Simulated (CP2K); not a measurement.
# Inner-shell spectrum of thiophene

Where do the core excitations of thiophene lie (C K edge), and which settings decide that? Measured (NEXAFS total ion yield, second derivative, reported in Study of the electronic structure of short chain oligothiophenes, arxiv:2307.11715, 2023): lower C 1s → LUMO (here C1 (bonded to 2 C and H)) at 285.15 eV and upper C 1s → LUMO (here C3 (bonded to C, S and H)) at 285.3 eV.

Main program and level: CP2K 2026.2; linear-response TDDFT with core-valence separation, all-electron GAPW.

## (1) The structure

Bond lengths: C1–C2 1.425 Å, C2–C3 1.378 Å, C3–S4 1.712 Å, C1–C5 1.378 Å, S4–C5 1.712 Å, C1–H6 1.083 Å, C2–H7 1.083 Å, C3–H8 1.081 Å, C5–H9 1.081 Å. Angles: C1–C2–C3 112.0°, C1–C2–H7 124.6°, C3–C2–H7 123.4°, C2–C1–C5 112.0°, C2–C1–H6 124.6°, C5–C1–H6 123.3°, C2–C3–S4 112.1°, C2–C3–H8 127.8°, S4–C3–H8 120.1°, C3–S4–C5 91.8°, C1–C5–S4 112.1°, C1–C5–H9 127.8°, S4–C5–H9 120.1°.

## (2) Geometry

The start structure is a rough guess, built from the bonding pattern.

run.inp

```
&GLOBAL
  PROJECT mol
  RUN_TYPE GEO_OPT
  PRINT_LEVEL LOW
  PREFERRED_DIAG_LIBRARY SCALAPACK
&END GLOBAL
&MOTION
  &GEO_OPT
    OPTIMIZER BFGS
    MAX_ITER 60
    MAX_FORCE 6.0E-4
    MAX_DR 6.0E-3
    RMS_DR 3.0E-3
  &END GEO_OPT
&END MOTION
&FORCE_EVAL
  &DFT
    BASIS_SET_FILE_NAME BASIS_MOLOPT_UZH
    POTENTIAL_FILE_NAME POTENTIAL_UZH
    CHARGE 0
    &MGRID
      CUTOFF 320
      REL_CUTOFF 40
    &END MGRID
    &SCF
      EPS_SCF 1.0E-6
      MAX_SCF 60
    &END SCF
    &XC
      &XC_FUNCTIONAL PBE
      &END XC_FUNCTIONAL
    &END XC
  &END DFT
  &SUBSYS
    &CELL
      ABC 12 12 12
      PERIODIC XYZ
    &END CELL
    &TOPOLOGY
      &CENTER_COORDINATES
      &END CENTER_COORDINATES
    &END TOPOLOGY
    &COORD
      C     0.533200   -0.848100    0.085000
      C    -0.852500   -0.517800    0.126800
      C    -1.067300    0.831700   -0.048700
      S     0.395900    1.693700   -0.262500
      C     1.322900    0.261900   -0.120800
      H     0.931200   -1.848900    0.199900
      H    -1.651500   -1.233200    0.277800
      H    -2.012700    1.356400   -0.062100
      H     2.400800    0.304200   -0.195300
    &END COORD
    &KIND C
      BASIS_SET TZV2P-MOLOPT-PBE-GTH-q4
      POTENTIAL GTH-PBE-q4
    &END KIND
    &KIND S
      BASIS_SET TZV2P-MOLOPT-PBE-GTH-q6
      POTENTIAL GTH-PBE-q6
    &END KIND
    &KIND H
      BASIS_SET TZV2P-MOLOPT-PBE-GTH-q1
      POTENTIAL GTH-PBE-q1
    &END KIND
  &END SUBSYS
&END FORCE_EVAL
```

Run with:

```console
OMP_NUM_THREADS=2 cp2k.psmp -i run.inp -o run.out
```

Numbers of over 12 decimals in the logs are rounded to 6 here.

What it wrote:

```text
 [... set-up and first SCF ...]
    16 DIIS/Diag.  0.44E-06    1.2     0.00000059       -35.3172608021 -1.64E-12
  *** SCF run converged in    16 steps ***
  Electronic density on regular grids:        -25.9999999999        0.0000000001
  Core density on regular grids:               25.9999999977       -0.0000000023
  Total charge density on r-space grids:       -0.0000000022
  Total charge density g-space grids:          -0.0000000022
  Overlap energy of the core charge distribution:               2.38997e-06
[...]
Total charge density on r-space grids:       -0.0000000022
  Total charge density g-space grids:          -0.0000000022
  Overlap energy of the core charge distribution:               2.20762e-06
  Self energy of the core charge distribution:                -83.125015
  Core Hamiltonian energy:                                     23.968425
  Hartree energy:                                              34.442618
  Exchange-correlation energy:                                -10.603473
  Total energy:                                               -35.317442
 ENERGY| Total FORCE_EVAL ( QS ) energy [hartree]            -35.317442
```

It took 89 s on 2 threads of Arm Neoverse V1, shared host; peak memory 0.99 GiB.

The optimisation converged. Bond lengths (Å): C1–C2 1.424, C1–C5 1.377, C2–C3 1.378, C3–S4 1.718, S4–C5 1.718, C–H 1.086 to 1.088.

## (3) C K edge, PBEh(45%), aug-cc-pVDZ

One atom of each bonding pattern is excited: C1 (bonded to 2 C and H), counted 2 times and C3 (bonded to C, S and H), counted 2 times.

run.inp

```
&GLOBAL
  PROJECT mol
  RUN_TYPE ENERGY
  PRINT_LEVEL LOW
  PREFERRED_DIAG_LIBRARY SCALAPACK
&END GLOBAL
&FORCE_EVAL
  &DFT
    BASIS_SET_FILE_NAME EMSL_BASIS_SETS
    POTENTIAL_FILE_NAME POTENTIAL
    AUTO_BASIS RI_XAS MEDIUM
    CHARGE 0
    &MGRID
      CUTOFF 300
      REL_CUTOFF 50
      NGRIDS 5
    &END MGRID
    &QS
      METHOD GAPW
    &END QS
    &POISSON
      PERIODIC NONE
      PSOLVER WAVELET
    &END POISSON
    &SCF
      SCF_GUESS ATOMIC
      EPS_SCF 1.0E-07
      MAX_SCF 60
    &END SCF
    &XC
      &XC_FUNCTIONAL
        &HYB_GGA_XC_PBEH
          _BETA 0.45
        &END HYB_GGA_XC_PBEH
      &END XC_FUNCTIONAL
      &HF
        FRACTION 0.45
        &MEMORY
          MAX_MEMORY 3600
        &END MEMORY
      &END HF
    &END XC
    &XAS_TDP
      &DONOR_STATES
        DEFINE_EXCITED BY_INDEX
        ATOM_LIST 1 3
        STATE_TYPES 1s 1s
        N_SEARCH 9
        LOCALIZE
      &END DONOR_STATES
      TAMM_DANCOFF T
      N_EXCITED 30
      GRID C 150 200
      &KERNEL
        RI_REGION 3
        &XC_FUNCTIONAL
          &HYB_GGA_XC_PBEH
            _BETA 0.45
          &END HYB_GGA_XC_PBEH
        &END XC_FUNCTIONAL
        &EXACT_EXCHANGE
          FRACTION 0.45
        &END EXACT_EXCHANGE
      &END KERNEL
    &END XAS_TDP
    &LOCALIZE
    &END LOCALIZE
  &END DFT
  &SUBSYS
    &CELL
      ABC 13 13 13
      PERIODIC NONE
    &END CELL
    &TOPOLOGY
      &CENTER_COORDINATES
      &END CENTER_COORDINATES
    &END TOPOLOGY
    &COORD
      C     0.532974   -0.844795    0.083795
      C    -0.851098   -0.513667    0.127063
      C    -1.076421    0.834108   -0.046884
      S     0.396195    1.692133   -0.262387
      C     1.331634    0.258074   -0.122132
      H     0.925072   -1.853231    0.200279
      H    -1.648013   -1.238949    0.278920
      H    -2.024167    1.363212   -0.061788
      H     2.413825    0.303114   -0.196866
    &END COORD
    &KIND C
      BASIS_SET aug-cc-pVDZ
      POTENTIAL ALL
    &END KIND
    &KIND S
      BASIS_SET aug-cc-pVDZ
      POTENTIAL ALL
    &END KIND
    &KIND H
      BASIS_SET aug-cc-pVDZ
      POTENTIAL ALL
    &END KIND
  &END SUBSYS
&END FORCE_EVAL
```

What it wrote:

```text
[banner, memory and clock lines left out]
 [... set-up lines ...]
 [... banner ...]
 TOTAL NUMBERS AND MAXIMUM NUMBERS
  Total number of            - Atomic kinds:                                   3
                             - Atoms:                                          9
                             - Shell sets:                                    60
                             - Shells:                                        67
                             - Primitive Cartesian functions:                120
                             - Cartesian basis functions:                    165
                             - Spherical basis functions:                    155
  Maximum angular momentum of the orbital basis functions:                     2
 SCF PARAMETERS         Density guess:                                    ATOMIC
                        max_scf:                                              60
                        max_scf_history:                                       0
                        max_diis:                                              4
                        eps_scf:                                        1.00E-07
                        eps_scf_history:                                0.00E+00
                        eps_diis:                                       1.00E-01
                        eps_eigval:                                     1.00E-05
                        level_shift [a.u.]:                             0.000000
                        Mixing method:                           DIRECT_P_MIXING
                        No outer SCF
 Extrapolation method: initial_guess
 Number of electrons:                                                         44
 Number of occupied orbitals:                                                 22
 Number of molecular orbitals:                                                22
 Number of orbital functions:                                                155
 Number of independent orbital functions:                                    155
 SCF WAVEFUNCTION OPTIMIZATION
  Step     Update method      Time    Convergence         Total energy    Change
     1 P_Mix/Diag. 0.40E+00   11.5     0.83517779      -554.2651467361 -5.54E+02
     2 P_Mix/Diag. 0.40E+00    2.7     0.53963070      -553.4811083412  7.84E-01
     3 P_Mix/Diag. 0.40E+00    2.7     0.32765839      -553.1218558507  3.59E-01
     4 P_Mix/Diag. 0.40E+00    2.7     0.20124654      -552.9475066613  1.74E-01
     5 P_Mix/Diag. 0.40E+00    2.7     0.12282292      -552.8581548430  8.94E-02
     6 P_Mix/Diag. 0.40E+00    2.6     0.07452540      -552.8102006724  4.80E-02
     7 DIIS/Diag.  0.24E-02    2.6     0.06008139      -552.7835333909  2.67E-02
     8 DIIS/Diag.  0.30E-03    2.6     0.00044174      -552.7467031595  3.68E-02
     9 DIIS/Diag.  0.36E-03    2.6     0.00069648      -552.7467026665  4.93E-07
    10 DIIS/Diag.  0.36E-03    2.6     0.00060984      -552.7467035817 -9.15E-07
    11 DIIS/Diag.  0.37E-04    2.6     0.00004157      -552.7467038690 -2.87E-07
    12 DIIS/Diag.  0.88E-05    2.7     0.00001193      -552.7467038742 -5.20E-09
    13 DIIS/Diag.  0.33E-05    2.7     0.00000428      -552.7467038745 -3.09E-10
    14 DIIS/Diag.  0.44E-05    2.7     0.00000226      -552.7467038746 -2.40E-11
    15 DIIS/Diag.  0.42E-06    2.7     0.00000038      -552.7467038746 -2.24E-11
    16 DIIS/Diag.  0.10E-06    2.7     0.00000017      -552.7467038746  6.82E-13
    17 DIIS/Diag.  0.55E-07    2.7     0.00000004      -552.7467038746 -1.14E-13
  *** SCF run converged in    17 steps ***
  Electronic density on regular grids:        -29.6168626288       14.3831373712
  Core density on regular grids:               44.0000000000       -0.0000000000
  Hard and soft densities (Lebedev):         -177.1916775972     -162.8085402647
  Total Rho_soft + Rho1_hard - Rho1_soft      -43.9999999612
  Total charge density (r-space):               0.0000000388
  Total Rho_soft + Rho0_soft (g-space):         0.0000001655
  Overlap energy of the core charge distribution:               8.27606e-06
  Self energy of the core charge distribution:               -294.036374
  Core Hamiltonian energy:                                   -255.855636
  Hartree energy:                                              95.536366
  Exchange-correlation energy:                                 -8.130961
  Hartree-Fock Exchange energy:                               -21.220977
  GAPW| Exc from hard and soft atomic rho1:                   -19.236541
  GAPW| local Eh = 1 center integrals:                        -49.802589
  Total energy:                                              -552.746704
  !===========================================================================!
  !                              XAS TDP                                      !
  !    Starting TDDFPT driven X-rays absorption spectroscopy calculations     !
  !===========================================================================!
  # Create and initialize the XAS_TDP environment
 LOCALIZE| The spread relative to a set of orbitals is computed
 LOCALIZE| Orbitals to be localized: Those with index between          1 and        9
 LOCALIZE| Spread defined by the Berry phase operator
 LOCALIZE| Optimal unitary transformation generated by Jacobi algorithm
  XAS_TDP| Reference calculation: Restricted Closed-Shell Kohn-Sham
  XAS_TDP| Tamm-Dancoff Approximation (TDA): On
  XAS_TDP| Transition Dipole Representation: VELOCITY
  XAS_TDP| EPS_PGF_XAS: 1.0E-05 (= EPS_PGF_ORB)
  XAS_TDP| EPS_FILTER: 1.0E-10
  XAS_TDP| Radial Grid(s) Info: Kind,  na,  nr
                                   C, 150, 200
  XAS_TDP| RI Region's Radius:  3.00 Ang
  XAS_TDP| XC Kernel Functional(s) used for the kernel:
 [... set-up lines ...]
  XAS_TDP| Exact Exchange Kernel: Yes
  EXACT_EXCHANGE| Scale: 0.450
  EXACT_EXCHANGE| Potential : Coulomb
  EXACT_EXCHANGE| EPS_SCREENING: 1.0E-08
  XAS_TDP| Overlap matrix occupation:  1.00
  # Localizing core orbitals for better identification
    Spread Functional     sum_in -w_i ln(|z_in|^2)    sum_in w_i(1-|z_in|^2)
                          sum_in w_i(1-|z_in|^2)/n
    Initial Spread (Berry) :                 8.7539079695        8.3560155575
                                             0.9284461731
    Localization by iterative Jacobi rotation
    Localization  for spin   1 converged in  12176 iterations
    Spread Functional     sum_in -w_i ln(|z_in|^2)    sum_in w_i(1-|z_in|^2)
                          sum_in w_i(1-|z_in|^2)/n
    Total Spread (Berry) :                   1.2005512360        1.1983984178
                                             0.1331553798
  # Diagonalize localized MOs wrt the KS matrix in the subspace of each excited
    atom for better donor state identification.
  # Assign the relevant subset of the    9  lowest energy MOs to excited atoms
                    Associated    Associated        Distance to   MO spread (Ang^2)
  Spin  MO index    atom index     atom kind    MO center (Ang)   -w_i ln(|z_ij|^2)
     1         2             3             C          3.251E-05           2.756E-02
     1         5             1             C          1.308E-05           2.757E-02
  # Integrating the xc kernel on the atomic grids ...
      Excited atom, natoms in RI_REGION:
                 1                    8
                 3                    7
  # Computing the RI 3-center Coulomb integrals ...
  # Computing the RI 3-center Exchange integrals for batch    1(/   1) of 2 atoms of kind: C
  # Start of calculations for donor state of type 1s for atom   1 of kind C
    The following localized MO(s) have been associated with the donor state(s)
    based on the overlap with the components of a minimal STO basis:
                                             Spin   MO index     overlap(sum)
                                                1          5          0.98275
    The next best overlap for spin 1 is 0.00000 for MO with index    1
    Mulliken population analysis retricted to the associated MO(s) yields:
                                                  Spin  MO index     charge
                                                     1         5      0.982
    Calculations done:
    First singlet XAS excitation energy (eV):                281.794685
  # Start of calculations for donor state of type 1s for atom   3 of kind C
    The following localized MO(s) have been associated with the donor state(s)
    based on the overlap with the components of a minimal STO basis:
                                             Spin   MO index     overlap(sum)
                                                1          2          0.98351
    The next best overlap for spin 1 is 0.00000 for MO with index    1
    Mulliken population analysis retricted to the associated MO(s) yields:
                                                  Spin  MO index     charge
                                                     1         2      0.982
    Calculations done:
    First singlet XAS excitation energy (eV):                281.875055
  !===========================================================================!
  !     End of TDDFPT driven X-rays absorption spectroscopy calculations      !
  !===========================================================================!
 ENERGY| Total FORCE_EVAL ( QS ) energy [hartree]           -552.746704
```

It took 67 s on 2 threads; peak memory 1.6 GiB; 1.9 min of CPU time.

155 basis functions. The leading line of an atom is its first one with 35 % of the strongest within 2.5 eV of its lowest line over the strength cut. The first lines with a strength over 0.0015, states within 0.01 eV together:

```csv
atom,energy (eV),states,"strength, one atom"
"C1 (bonded to 2 C and H), 2 alike",281.80,1,0.0460
,284.03,1,0.0100
,284.30,1,0.0099
,285.06,1,0.0034
,285.35,1,0.0025
,286.03,1,0.0020
,286.05,1,0.0021
"C3 (bonded to C, S and H), 2 alike",281.88,1,0.0497
,284.43,1,0.0301
,284.92,1,0.0140
,285.85,1,0.0053
,286.53,1,0.0028
,286.64,1,0.0025
,287.71,1,0.0064
```

On this uncorrected scale the thresholds (GW2X ionisation energy less its shift, from the run below) lie at C1 286.2 and C3 286.8 eV; lines above them are discretised continuum.

Broadened with Gaussians of full width 0.5 eV, alike atoms added (oscillator strength per eV; rows of zeros left out):

```csv
E (eV),sum,C1,C3
281.25,0.009,0.006,0.002
281.50,0.105,0.066,0.039
281.75,0.326,0.169,0.157
282.00,0.266,0.108,0.157
282.25,0.057,0.017,0.039
282.50,0.003,0.001,0.002
283.50,0.002,0.002,0.000
283.75,0.017,0.017,0.001
284.00,0.066,0.051,0.015
284.25,0.139,0.059,0.080
284.50,0.142,0.028,0.114
284.75,0.083,0.009,0.074
285.00,0.067,0.015,0.052
285.25,0.035,0.019,0.016
285.50,0.022,0.014,0.008
285.75,0.037,0.014,0.023
286.00,0.052,0.029,0.023
286.25,0.039,0.024,0.015
286.50,0.027,0.007,0.020
286.75,0.020,0.003,0.016
287.00,0.023,0.018,0.005
287.25,0.037,0.032,0.005
287.50,0.060,0.031,0.029
287.75,0.090,0.032,0.058
288.00,0.063,0.024,0.038
288.25,0.033,0.018,0.015
288.50,0.031,0.023,0.008
288.75,0.025,0.013,0.012
289.00,0.020,0.002,0.018
289.25,0.012,0.001,0.011
289.50,0.009,0.006,0.003
289.75,0.022,0.021,0.001
290.00,0.029,0.025,0.004
290.25,0.028,0.017,0.011
290.50,0.047,0.031,0.016
290.75,0.039,0.029,0.010
```

## (4) GW2X correction, C K edge

Changed: GW2X switched on. The orbitals of the earlier run with this functional and basis are copied in, so most of the SCF is skipped.

Edit run.inp of step 3 so:

```diff
@@ -25,3 +25,3 @@
     &SCF
-      SCF_GUESS ATOMIC
+      SCF_GUESS RESTART
       EPS_SCF 1.0E-07
@@ -64,2 +64,4 @@
       &END KERNEL
+      &GW2X
+      &END GW2X
     &END XAS_TDP
```

What it wrote:

```text
 [... SCF ...]
 Total energy:                                              -552.746704
 [...]
  # Start of calculations for donor state of type 1s for atom   1 of kind C
    The following localized MO(s) have been associated with the donor state(s)
    based on the overlap with the components of a minimal STO basis:
                                             Spin   MO index     overlap(sum)
                                                1          5          0.98275
    The next best overlap for spin 1 is 0.00000 for MO with index    1
    Mulliken population analysis retricted to the associated MO(s) yields:
                                                  Spin  MO index     charge
                                                     1         5      0.982
    - GW2X correction for donor MO with spin  1 and MO index    5:
                             iteration                convergence (eV)
                                     1                       11.263472
                                     2                        2.143477
                                     3                        0.030327
                                     4                        0.000005
      Final GW2X shift for this donor MO (eV):   5.665960
    Calculations done:
    First singlet XAS excitation energy (eV):                287.460646
    Ionization potentials for XPS (GW2X):                    291.835674
  # Start of calculations for donor state of type 1s for atom   3 of kind C
    The following localized MO(s) have been associated with the donor state(s)
    based on the overlap with the components of a minimal STO basis:
                                             Spin   MO index     overlap(sum)
                                                1          2          0.98351
    The next best overlap for spin 1 is 0.00000 for MO with index    1
    Mulliken population analysis retricted to the associated MO(s) yields:
                                                  Spin  MO index     charge
                                                     1         2      0.982
    - GW2X correction for donor MO with spin  1 and MO index    2:
                             iteration                convergence (eV)
                                     1                       11.299048
                                     2                        2.550176
                                     3                        0.047595
                                     4                        0.000014
      Final GW2X shift for this donor MO (eV):   5.206008
    Calculations done:
    First singlet XAS excitation energy (eV):                287.081062
    Ionization potentials for XPS (GW2X):                    291.980455
  !===========================================================================!
  !     End of TDDFPT driven X-rays absorption spectroscopy calculations      !
  !===========================================================================!
 ENERGY| Total FORCE_EVAL ( QS ) energy [hartree]           -551.315951
```

It took 27 s on 2 threads; peak memory 1.6 GiB; 44 s of CPU time.

The closing ENERGY line (-551.316 Ha) differs from the SCF total energy (-552.747 Ha); it is printed after the GW2X step and isn't used here.

Against PBEh(45%) in aug-cc-pVDZ, the leading lines move by +5.66 eV (C1, to 287.46) and +5.20 eV (C3, to 287.08).

```csv
atom,GW2X shift (eV),core ionisation energy (eV),leading line (eV),term value (eV)
C1,5.67,291.84,287.46,4.38
C3,5.21,291.98,287.08,4.90
```

(Continued in part 2 of 2.)

[Banner, clock and machine lines of the logs are left out without a mark of their own.]

[Logs are printed without paths, hosts, clocks, repeated set-up lines and the standing remarks that a program may print on its own settings, such as how far it seeks lower states.]

[Hosts, paths, dates, database ids (printed as entryN), source tags and the programs' standing remarks are cut or masked in the printed files.]
